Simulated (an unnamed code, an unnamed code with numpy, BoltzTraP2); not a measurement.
# Band extrema and thermoelectric coefficients of CrAgO2, part 3 of 4

How do electrons and holes move in CrAgO2? Find the band edges, their curvature and the transport coefficients against doping.

unnamed code; DFT PBEsol+U, scalar-relativistic, plane waves, PAW.

So far, gap on the ground-state mesh (eV): step 2 (a first look on a coarse mesh) 1.61; step 3 (relaxation) 1.62. The relaxed cell has a = 3.001, c = 18.351 Å (conventional setting).

## 6. Search between mesh points

An extremum need not lie on a mesh point. Small steps around each candidate give slope and curvature, and a Newton step moves towards the true extremum.

File input.yaml:

```yaml
crystal:
  lattice:
    - [1.5003693385, 0.8662384762, 6.1171500687]
    - [-1.5003693385, 0.8662384762, 6.1171500687]
    - [0.0, -1.7324774482, 6.1171499985]
  atoms:
    - { symbol: Cr, position: [0.5, 0.5, 0.5], spin: 2.74 }
    - { symbol: Ag, position: [1.0, 0.0, 0.0] }
    - { symbol: O, position: [0.11288397, 0.11288397, 0.11288397] }
    - { symbol: O, position: [0.88711603, 0.88711603, 0.88711603] }
kpoints:
  mp_grid: { grid: [12, 12, 12] }
hamiltonian:
  xc: pbesol
  hubbard: { sites: [{ species: Cr, l: d, u_eff: 3.7 }] }
scf:
  occupations: { method: gaussian, width: 0.01 }
  n_extra_bands: 10
output:
  eigenvalues: true
  populations: true
  eigenstates:
    kpoints:
      - [0.055555556, 0.388888889, 0.388888889]
      - [0.071753064, 0.37269138, 0.388888889]
      - [0.06490719, 0.398240523, 0.370185615]
      - [0.121594355, 0.454927689, 0.454927688]
      - [0.073621528, 0.384048125, 0.375663677]
      - [0.06039632, 0.370822917, 0.4021141]
      - [0.113705407, 0.424132004, 0.435585371]
      - [0.020312441, 0.330739038, 0.342192406]
      [... 49 more points cut here ...]
magnetization:
  spin_polarized: true
checkpoint:
  read: start.run
  write: ck
  compress: false
  write_wavefunctions: false
  write_every: 100000
```

The run is started by

```bash
$ dft run input.yaml --threads 2 --pin off --max-ram 5120MiB --backend cpu --events-out ev --progress --plain --runs-dir out
```

Numbers of over 12 decimals in the logs are rounded to 6 here.

What it wrote:

```text
[...]
Crystal: 4 atoms, lattice volume = 47.702 Å³
Basis set: ecut = 420 eV, 915 PW (Γ), FFT grids on a1−a3, a2−a3, a3
Bands: 33, of which v1, the nominal top of the filled ones, is band 23 counted from 1 (22 counted from 0)
Symmetry: 12 space group operations
[...]
k-points: 189 of 1728
[...]
SCF iter   2: F=-11991.273678 eV  HF=-11991.273678 eV  |F-HF|=5.46e-10  |Δ(HF+E_count)|=   3.08e-9  Δρ=1.34e-6 (↑1.34e-6 ↓1.26e-6)  dr2=6.88e-10  dr2_m=1.69e-12  M=3.000 μB ∫|m|=3.232 μB  ethr=7.52e-12  ⟨swp⟩=3.9  Hψ=29805  notcnv=0
SCF 1 converged in 2 iterations: F = -11991.273678 eV  dr2 = 6.88e-10
[...]
SCF converged after 2 iterations
Magnetization: 3.0000 μB (24.0000 up, 21.0000 down)
Absolute magnetization: 3.2351 μB (∫|ρ↑−ρ↓|, with the PAW one-centre terms)
[...]
Per-site moments (μB) at R_I (Å): [(2.489817, 0.822483), (0.00167431, 0.854529), (-0.045318, 0.822483), (-0.045318, 0.822483)]
Free energy (F): -11991.273678 eV
[...]
Internal energy: -11991.273678 eV  (E = F + TS)
E sigma→0 (E₀):  -11991.273678 eV
Fermi energy:    12.882686 eV
[...]
--- Band table (eV; the first three rows and the last of 378) ---
  k-point 0 ↑: bands = [... 19 lower, 10.0975, 10.0975, 10.3233, 10.3233, 10.5890, 14.1603, 15.8644, 15.8644, ... 6 higher]
  k-point 1 ↑: bands = [... 19 lower, 9.6914, 9.7346, 10.4889, 10.6456, 10.6930, 14.2802, 15.6438, 15.8259, ... 6 higher]
  k-point 2 ↑: bands = [... 19 lower, 9.3666, 9.7266, 10.5884, 10.7955, 11.0239, 14.4720, 15.2864, 15.7386, ... 6 higher]
  k-point 188 ↓: bands = [... 19 lower, 10.9525, 10.9525, 15.2776, 15.9453, 15.9453, 16.4985, 17.5605, 17.5605, ... 6 higher]
Occupation matrices written to <dir>
--- Löwdin populations: 4 sites ---
  site symbol       q [e]    m [muB]
     0     Cr     12.7337     2.9961
     1     Ag     18.4679     0.0404
     2      O      6.8006    -0.0416
     3      O      6.8006    -0.0416
  spilling = 0.004380 (of n_electrons = 45.000000)
```

Run time: 6.2 s. Hardware: 2 threads of AMD EPYC 9R45, shared host; peak memory 0.81 GiB; 12 s of CPU time.

The cell carries a net spin moment of 3.00 μB and an absolute one of 3.24 μB.

## 7. Search between mesh points

input.yaml, the sections that differ from step 6:

```yaml
output:
  eigenvalues: true
  populations: true
  eigenstates:
    kpoints:
      - [0.089992923, 0.411896467, 0.411896467]
      - [0.095392092, 0.406497297, 0.411896467]
      - [0.093110134, 0.415013678, 0.405662042]
      - [0.112005856, 0.4339094, 0.4339094]
      - [0.096014913, 0.410282879, 0.407488063]
      - [0.091606511, 0.405874476, 0.416304871]
      - [0.109376206, 0.423644172, 0.427461961]
      - [0.078245218, 0.392513183, 0.396330973]
      [... 49 more points cut here ...]
# crystal, kpoints, hamiltonian, scf, magnetization, checkpoint: as in step 6
```

What it wrote:

```text
[...]
Crystal: 4 atoms, lattice volume = 47.702 Å³
Basis set: ecut = 420 eV, 915 PW (Γ), FFT grids on a1−a3, a2−a3, a3
Bands: 33, of which v1, the nominal top of the filled ones, is band 23 counted from 1 (22 counted from 0)
Symmetry: 12 space group operations
[...]
k-points: 189 of 1728
[...]
k-point 188 ↓: bands = [... 19 lower, 10.9525, 10.9525, 15.2776, 15.9453, 15.9453, 16.4985, 17.5605, 17.5605, ... 6 higher]
Occupation matrices written to <dir>
--- Löwdin populations: 4 sites ---
  site symbol       q [e]    m [muB]
     0     Cr     12.7337     2.9961
     1     Ag     18.4679     0.0404
     2      O      6.8006    -0.0416
     3      O      6.8006    -0.0416
  spilling = 0.004380 (of n_electrons = 45.000000)
[key lines of the parts left out:]
SCF converged after 2 iterations
Magnetization: 3.0000 μB (24.0000 up, 21.0000 down)
Free energy (F): -11991.273678 eV
Fermi energy:    12.882686 eV
```

The job ended after 6 s (2 threads; peak memory 0.8 GiB).

The cell carries a net spin moment of 3.00 μB and an absolute one of 3.24 μB.

## 8. Effective masses

The curvature is taken from levels at small steps around each extremum, in 13 directions and at two step lengths.

input.yaml, the sections that differ from step 7:

```yaml
output:
  eigenvalues: true
  populations: true
  eigenstates:
    kpoints:
      - [0.089850304, 0.41188791, 0.41188791]
      - [0.091760634, 0.409977581, 0.41188791]
      - [0.090953233, 0.412990839, 0.409682052]
      - [0.097638901, 0.419676508, 0.419676508]
      - [0.091981, 0.411316992, 0.410328133]
      - [0.090421222, 0.409757215, 0.413447688]
      - [0.096708481, 0.416044473, 0.41739528]
      - [0.085693741, 0.405029733, 0.40638054]
      [... 204 more points cut here ...]
# crystal, kpoints, hamiltonian, scf, magnetization, checkpoint: as in step 7
```

What it wrote:

```text
[...]
Crystal: 4 atoms, lattice volume = 47.702 Å³
Basis set: ecut = 420 eV, 915 PW (Γ), FFT grids on a1−a3, a2−a3, a3
Bands: 33, of which v1, the nominal top of the filled ones, is band 23 counted from 1 (22 counted from 0)
Symmetry: 12 space group operations
[...]
k-points: 189 of 1728
[...]
SCF iter   2: F=-11991.273678 eV  HF=-11991.273678 eV  |F-HF|=5.46e-10  |Δ(HF+E_count)|=   3.08e-9  Δρ=1.34e-6 (↑1.34e-6 ↓1.26e-6)  dr2=6.88e-10  dr2_m=1.69e-12  M=3.000 μB ∫|m|=3.232 μB  ethr=7.52e-12  ⟨swp⟩=3.9  Hψ=29805  notcnv=0
SCF 1 converged in 2 iterations: F = -11991.273678 eV  dr2 = 6.88e-10
[...]
SCF converged after 2 iterations
Magnetization: 3.0000 μB (24.0000 up, 21.0000 down)
Absolute magnetization: 3.2351 μB (∫|ρ↑−ρ↓|, with the PAW one-centre terms)
[...]
Per-site moments (μB) at R_I (Å): [(2.489817, 0.822483), (0.00167431, 0.854529), (-0.045318, 0.822483), (-0.045318, 0.822483)]
Free energy (F): -11991.273678 eV
[...]
Internal energy: -11991.273678 eV  (E = F + TS)
E sigma→0 (E₀):  -11991.273678 eV
Fermi energy:    12.882686 eV
[...]
--- Band table (eV; the first three rows and the last of 378) ---
  k-point 0 ↑: bands = [... 19 lower, 10.0975, 10.0975, 10.3233, 10.3233, 10.5890, 14.1603, 15.8644, 15.8644, ... 6 higher]
  k-point 1 ↑: bands = [... 19 lower, 9.6914, 9.7346, 10.4889, 10.6456, 10.6930, 14.2802, 15.6438, 15.8259, ... 6 higher]
  k-point 2 ↑: bands = [... 19 lower, 9.3666, 9.7266, 10.5884, 10.7955, 11.0239, 14.4720, 15.2864, 15.7386, ... 6 higher]
  k-point 188 ↓: bands = [... 19 lower, 10.9525, 10.9525, 15.2776, 15.9453, 15.9453, 16.4985, 17.5605, 17.5605, ... 6 higher]
Occupation matrices written to <dir>
--- Löwdin populations: 4 sites ---
  site symbol       q [e]    m [muB]
     0     Cr     12.7337     2.9961
     1     Ag     18.4679     0.0404
     2      O      6.8006    -0.0416
     3      O      6.8006    -0.0416
  spilling = 0.004380 (of n_electrons = 45.000000)
```

Run time: 9.4 s. Hardware: 2 threads; peak memory 0.8 GiB.

This step gave:

| Item | Value |
| --- | --- |
| gap | 1.614 eV |
| least direct gap at the extrema | 2.364 eV |

Principal masses from central differences at 0.008 and 0.03 1/Å; none where several bands meet, where no mass tensor could be fitted or where the gap at the point is too small for a parabola; further search points (duplicates, points on the flank of a listed extremum, points without a mass tensor) are left out. Band extrema:

```
      band               point      k1      k2       k3  valleys in the zone  degeneracy  E - E_VBM (eV)  direct gap there (eV)  m1 (m_e)  m2 (m_e)  m3 (m_e)  DOS mass of one valley (m_e)  conductivity mass (m_e)  non-parabolicity (1/eV)
conduction    (0.09,0.41,0.41)  0.0899  0.4119   0.4119                    6           1           1.614                  2.364     0.526     0.625      1.02                         0.696                     0.67                        -
conduction                   Γ       0       0        0                    1           1           1.626                  3.111     0.279      1.48      1.49                          0.85                    0.608                        -
   valence  (-0.79,-0.5,-0.21)  0.2112    -0.5  -0.2112                    6           1               0                   3.12         -         -         -                             -                        -                        -
```

Cartesian directions of the cell. Directional masses, by row:

| band | point | branch from the edge | offset from the edge (eV) | m along 100 (m_e) | m along 010 (m_e) | m along 001 (m_e) | m along 110 (m_e) | m along 101 (m_e) | m along 011 (m_e) | m along 111 (m_e) |
| --- | --- | --- | --- | --- | --- | --- | --- | --- | --- | --- |
| conduction | (0.09,0.41,0.41) | 1 | 0 | 0.601 | 0.829 | 0.622 | 0.547 | 0.596 | 0.7 | 0.556 |
| conduction | Γ | 1 | 0 | 1.48 | 1.49 | 0.279 | 1.48 | 0.469 | 0.469 | 0.608 |
| valence | (-0.79,-0.5,-0.21) | 1 | 0 | 3.04 | 1.35 | 2.14 | 1.12 | 5.01 | 1.39 | 1.44 |

The refined gap is 1.614 eV, 7 meV under the value on the ground-state mesh, which misses an extremum.

## 9. Transport from the interpolated bands

The bands are interpolated by star functions and summed on a fine mesh. With rigid bands and one relaxation time τ, the Seebeck coefficient is free of τ and the conductivities scale with it.

This step: DFT PBEsol+U, scalar-relativistic, plane waves, PAW (unnamed code with numpy post-processing).

This step gave:

| Item | Value |
| --- | --- |
| hole density-of-states mass at 300 K | 7.29 m_e, all valleys |
| electron density-of-states mass at 300 K | 1.63 m_e, all valleys; rough where light |
| gap used | 1.614 eV |

Rigid bands, constant relaxation time; rows that the mesh does not resolve are left out; y agrees with x. Transport, by row, the first 40 of 48 rows:

| T (K) | doping (cm^-3, + holes) | mu - E_VBM (eV) | S x (uV/K) | S z (uV/K) | sigma/tau x (1/(Ω m s)) | sigma/tau z (1/(Ω m s)) | kappa_e/tau x (W/(m K s)) | kappa_e/tau z (W/(m K s)) | S² sigma/tau x (W/(m K² s)) | S² sigma/tau z (W/(m K² s)) | R_H, B along z (cm³/C) | Lorenz number (1e-8 V²/K²) | conductivity mass (m_e) | minority/majority carriers | mean S with tau ~ 1/DOS (uV/K) |
| --- | --- | --- | --- | --- | --- | --- | --- | --- | --- | --- | --- | --- | --- | --- | --- |
| 300 | -1.00e21 | 1.817 | -51.2 | -52.2 | 3.22e19 | 4.75e19 | 2.25e14 | 3.30e14 | 8.45e10 | 1.29e11 | -0.00598 | 2.32 | 0.755 | 1.50e-31 | -27 |
| 300 | -3.00e20 | 1.704 | -102.9 | -106.5 | 1.06e19 | 1.51e19 | 6.73e13 | 9.59e13 | 1.12e11 | 1.71e11 | -0.0197 | 2.12 | 0.701 | 3.90e-29 | -70.9 |
| 300 | -1.00e20 | 1.647 | -174.5 | -180.5 | 3.65e18 | 5.03e18 | 2.15e13 | 2.98e13 | 1.11e11 | 1.64e11 | -0.0578 | 1.97 | 0.686 | 1.10e-27 | -135.5 |
| 300 | -3.00e19 | 1.605 | -268.3 | -275.9 | 1.11e18 | 1.50e18 | 6.26e12 | 8.57e12 | 8.01e10 | 1.14e11 | -0.19 | 1.89 | 0.681 | 1.80e-26 | -224.4 |
| 300 | -1.00e19 | 1.573 | -359.8 | -368.1 | 3.73e17 | 4.98e17 | 2.07e12 | 2.82e12 | 4.83e10 | 6.75e10 | -0.568 | 1.86 | 0.679 | 1.90e-25 | -314 |
| 300 | -3.00e18 | 1.541 | -462.4 | -470.9 | 1.12e17 | 1.49e17 | 6.18e11 | 8.41e11 | 2.40e10 | 3.31e10 | -1.89 | 1.85 | 0.679 | 2.20e-24 | -415.8 |
| 300 | -1.00e18 | 1.512 | -556.7 | -565.3 | 3.74e16 | 4.98e16 | 2.06e11 | 2.80e11 | 1.16e10 | 1.59e10 | -5.66 | 1.85 | 0.679 | 2.00e-23 | -509.9 |
| 300 | -1.00e17 | 1.452 | -755 | -763.6 | 3.74e15 | 4.97e15 | 2.06e10 | 2.80e10 | 2.13e9 | 2.90e9 | -56.6 | 1.85 | 0.679 | 2.00e-21 | -708.1 |
| 300 | 1.00e17 | 0.2199 | 907.2 | 899.7 | 1.42e15 | 1.05e15 | 6.73e9 | 4.49e9 | 1.17e9 | 8.52e8 | 26.8 | 1.54 | 2.17 | 2.00e-21 | 895.7 |
| 300 | 1.00e18 | 0.1603 | 708.8 | 701.3 | 1.42e16 | 1.05e16 | 6.73e10 | 4.49e10 | 7.13e9 | 5.18e9 | 2.68 | 1.54 | 2.17 | 2.00e-23 | 697.2 |
| 300 | 3.00e18 | 0.1318 | 614.1 | 606.6 | 4.26e16 | 3.16e16 | 2.02e11 | 1.35e11 | 1.61e10 | 1.16e10 | 0.891 | 1.54 | 2.17 | 2.20e-24 | 602.6 |
| 300 | 1.00e19 | 0.1005 | 510.4 | 502.9 | 1.42e17 | 1.05e17 | 6.75e11 | 4.50e11 | 3.70e10 | 2.66e10 | 0.267 | 1.54 | 2.17 | 2.00e-25 | 498.9 |
| 300 | 3.00e19 | 0.0716 | 415.8 | 408.3 | 4.26e17 | 3.15e17 | 2.03e12 | 1.35e12 | 7.36e10 | 5.26e10 | 0.0885 | 1.55 | 2.17 | 2.10e-26 | 404.4 |
| 300 | 1.00e20 | 0.0386 | 312.5 | 304.7 | 1.42e18 | 1.05e18 | 6.89e12 | 4.58e12 | 1.39e11 | 9.72e10 | 0.026 | 1.58 | 2.18 | 1.80e-27 | 301.2 |
| 300 | 3.00e20 | 0.0047 | 219.3 | 210.9 | 4.25e18 | 3.11e18 | 2.16e13 | 1.42e13 | 2.04e11 | 1.38e11 | 0.00817 | 1.65 | 2.18 | 1.60e-28 | 208.4 |
| 300 | 1.00e21 | -0.0476 | 123.3 | 112.7 | 1.42e19 | 9.98e18 | 8.12e13 | 5.17e13 | 2.15e11 | 1.27e11 | 0.00181 | 1.86 | 2.21 | 6.40e-30 | 114.8 |
| 600 | -1.00e21 | 1.804 | -98.7 | -99.1 | 3.12e19 | 4.60e19 | 4.06e14 | 5.82e14 | 3.04e11 | 4.51e11 | -0.00598 | 2.14 | 0.78 | 7.20e-16 | -56.2 |
| 600 | -3.00e20 | 1.679 | -173.7 | -176.8 | 1.01e19 | 1.46e19 | 1.19e14 | 1.70e14 | 3.04e11 | 4.55e11 | -0.0198 | 1.96 | 0.73 | 2.70e-14 | -128.1 |
| 600 | -1.00e20 | 1.601 | -258.2 | -262.7 | 3.45e18 | 4.91e18 | 3.89e13 | 5.50e13 | 2.30e11 | 3.39e11 | -0.059 | 1.87 | 0.716 | 3.60e-13 | -210.1 |
| 600 | -3.00e19 | 1.532 | -358.2 | -363.3 | 1.04e18 | 1.48e18 | 1.16e13 | 1.63e13 | 1.34e11 | 1.95e11 | -0.196 | 1.84 | 0.711 | 4.60e-12 | -308.7 |
| 600 | -1.00e19 | 1.473 | -451.7 | -457 | 3.49e17 | 4.92e17 | 3.84e12 | 5.40e12 | 7.12e10 | 1.03e11 | -0.587 | 1.83 | 0.71 | 4.30e-11 | -401.8 |
| 600 | -3.00e18 | 1.41 | -555 | -560.5 | 1.05e17 | 1.48e17 | 1.15e12 | 1.62e12 | 3.23e10 | 4.64e10 | -1.96 | 1.83 | 0.71 | 4.90e-10 | -505 |
| 600 | -1.00e18 | 1.353 | -649.6 | -655 | 3.50e16 | 4.92e16 | 3.83e11 | 5.39e11 | 1.48e10 | 2.11e10 | -5.87 | 1.83 | 0.709 | 4.40e-9 | -599.5 |
| 600 | -1.00e17 | 1.234 | -848 | -853.4 | 3.50e15 | 4.92e15 | 3.83e10 | 5.39e10 | 2.51e9 | 3.59e9 | -58.6 | 1.83 | 0.709 | 4.40e-7 | -797.9 |
| 600 | 1.00e17 | 0.4769 | 974.1 | 952.4 | 1.44e15 | 9.56e14 | 1.37e10 | 6.50e9 | 1.36e9 | 8.67e8 | 12.8 | 1.47 | 2.21 | 4.40e-7 | 966.3 |
| 600 | 1.00e18 | 0.3579 | 775.6 | 754 | 1.44e16 | 9.55e15 | 1.37e11 | 6.49e10 | 8.63e9 | 5.43e9 | 1.28 | 1.47 | 2.21 | 4.40e-9 | 767.9 |
| 600 | 3.00e18 | 0.301 | 681 | 659.3 | 4.30e16 | 2.87e16 | 4.10e11 | 1.95e11 | 2.00e10 | 1.25e10 | 0.425 | 1.47 | 2.21 | 4.90e-10 | 673.3 |
| 600 | 1.00e19 | 0.2386 | 577.2 | 555.6 | 1.44e17 | 9.55e16 | 1.37e12 | 6.50e11 | 4.78e10 | 2.95e10 | 0.127 | 1.48 | 2.21 | 4.40e-11 | 569.5 |
| 600 | 3.00e19 | 0.1813 | 482.6 | 460.8 | 4.30e17 | 2.86e17 | 4.11e12 | 1.95e12 | 1.00e11 | 6.08e10 | 0.0419 | 1.48 | 2.21 | 4.80e-12 | 475 |
| 600 | 1.00e20 | 0.1173 | 379 | 356.9 | 1.44e18 | 9.51e17 | 1.38e13 | 6.53e12 | 2.06e11 | 1.21e11 | 0.0121 | 1.49 | 2.21 | 4.20e-13 | 371.6 |
| 600 | 3.00e20 | 0.0554 | 284.9 | 261.9 | 4.31e18 | 2.82e18 | 4.23e13 | 1.98e13 | 3.50e11 | 1.94e11 | 0.00358 | 1.52 | 2.22 | 4.20e-14 | 278 |
| 600 | 1.00e21 | -0.0257 | 183.4 | 156.8 | 1.45e19 | 9.05e18 | 1.51e14 | 6.77e13 | 4.86e11 | 2.22e11 | 5.83e-4 | 1.62 | 2.23 | 2.60e-15 | 178.3 |
| 900 | -1.00e21 | 1.779 | -140.8 | -138.2 | 2.98e19 | 4.35e19 | 5.66e14 | 7.64e14 | 5.91e11 | 8.30e11 | -0.006 | 2.04 | 0.82 | 1.70e-10 | -83.4 |
| 900 | -3.00e20 | 1.636 | -225.1 | -225.4 | 9.53e18 | 1.38e19 | 1.68e14 | 2.29e14 | 4.83e11 | 7.01e11 | -0.02 | 1.91 | 0.772 | 3.50e-9 | -168.6 |
| 900 | -1.00e20 | 1.536 | -313.5 | -314.9 | 3.24e18 | 4.67e18 | 5.55e13 | 7.57e13 | 3.18e11 | 4.63e11 | -0.0597 | 1.86 | 0.758 | 3.90e-8 | -256.6 |
| 900 | -3.00e19 | 1.437 | -414.9 | -416.7 | 9.80e17 | 1.41e18 | 1.66e13 | 2.26e13 | 1.69e11 | 2.44e11 | -0.199 | 1.84 | 0.753 | 4.70e-7 | -357.8 |
| 900 | -1.00e19 | 1.35 | -508.9 | -510.9 | 3.27e17 | 4.70e17 | 5.52e12 | 7.53e12 | 8.47e10 | 1.23e11 | -0.596 | 1.84 | 0.752 | 4.30e-6 | -451.7 |
| 900 | -3.00e18 | 1.256 | -612.4 | -614.4 | 9.82e16 | 1.41e17 | 1.66e12 | 2.26e12 | 3.68e10 | 5.32e10 | -1.99 | 1.84 | 0.752 | 4.80e-5 | -555.2 |
| 900 | -1.00e18 | 1.17 | -706.6 | -708.8 | 3.28e16 | 4.70e16 | 5.79e11 | 7.69e11 | 1.64e10 | 2.36e10 | -5.95 | 1.9 | 0.751 | 4.30e-4 | -649.7 |
| 900 | -1.00e17 | 0.9948 | -863.6 | -888.4 | 3.47e15 | 4.93e15 | 3.16e11 | 2.26e11 | 2.59e9 | 3.89e9 | -55.2 | 8.02 | - | 0.04 | -836.2 |

Mean of the diagonal. Table of Seebeck coefficient by p-type doping:

| p-type doping (cm^-3) | 300 K (μV/K) | 600 K (μV/K) | 900 K (μV/K) |
| --- | --- | --- | --- |
| 1.0e17 | 905 | 967 | 748 |
| 1.0e18 | 706 | 768 | 799 |
| 3.0e18 | 612 | 674 | 707 |
| 1.0e19 | 508 | 570 | 604 |
| 3.0e19 | 413 | 475 | 509 |
| 1.0e20 | 310 | 372 | 405 |
| 3.0e20 | 216 | 277 | 311 |
| 1.0e21 | 120 | 174 | 207 |

The density of states has structure finer than the step of the table below, so its rows give means over 0.1 eV, whole bins alone (the curve runs from -1.5 to 3.1 eV). Peaks (eV: height): -1.04: 3.13, -0.54: 3.64, 2.30: 2.28.

Table of density of states by energy, zero at the valence-band maximum; means over each step:

```csv
energy (eV),density of states (states/eV/cell)
-1.4,3.25
-1.3,1.92
-1.2,2.55
-1.1,2.91
-1.0,2.72
-0.9,2.67
-0.8,2.86
-0.7,2.53
-0.6,2.47
-0.5,2.21
-0.4,0.934
-0.3,0.878
-0.2,0.947
-0.1,1.02
0.0,0.450
0.1,0
0.2,0
0.3,0
0.4,0
0.5,0
0.6,0
0.7,0
0.8,0
0.9,0
1.0,0
1.1,0
1.2,0
1.3,0
1.4,0
1.5,0
1.6,0.0319
1.7,0.212
1.8,0.351
1.9,0.492
2.0,0.669
2.1,0.986
2.2,1.58
2.3,2.17
2.4,2.14
2.5,1.69
2.6,1.51
2.7,1.32
2.8,1.17
2.9,1.20
3.0,1.47
```

Settings: bands on 18×18×18 points, 3222 star functions (5 a point), sums on 120×120×120; no shift of the gap.

[end of part 3 of 4]

[Launcher and loader lines and one remark on files are left out of these logs.]

[Logs are printed without paths, hosts, clocks, repeated set-up lines and the standing remarks that a program may print on its own settings, such as how far it seeks lower states.]

[Hosts, paths, dates, database ids (printed as entryN), source tags and the programs' standing remarks are cut or masked in the printed files.]
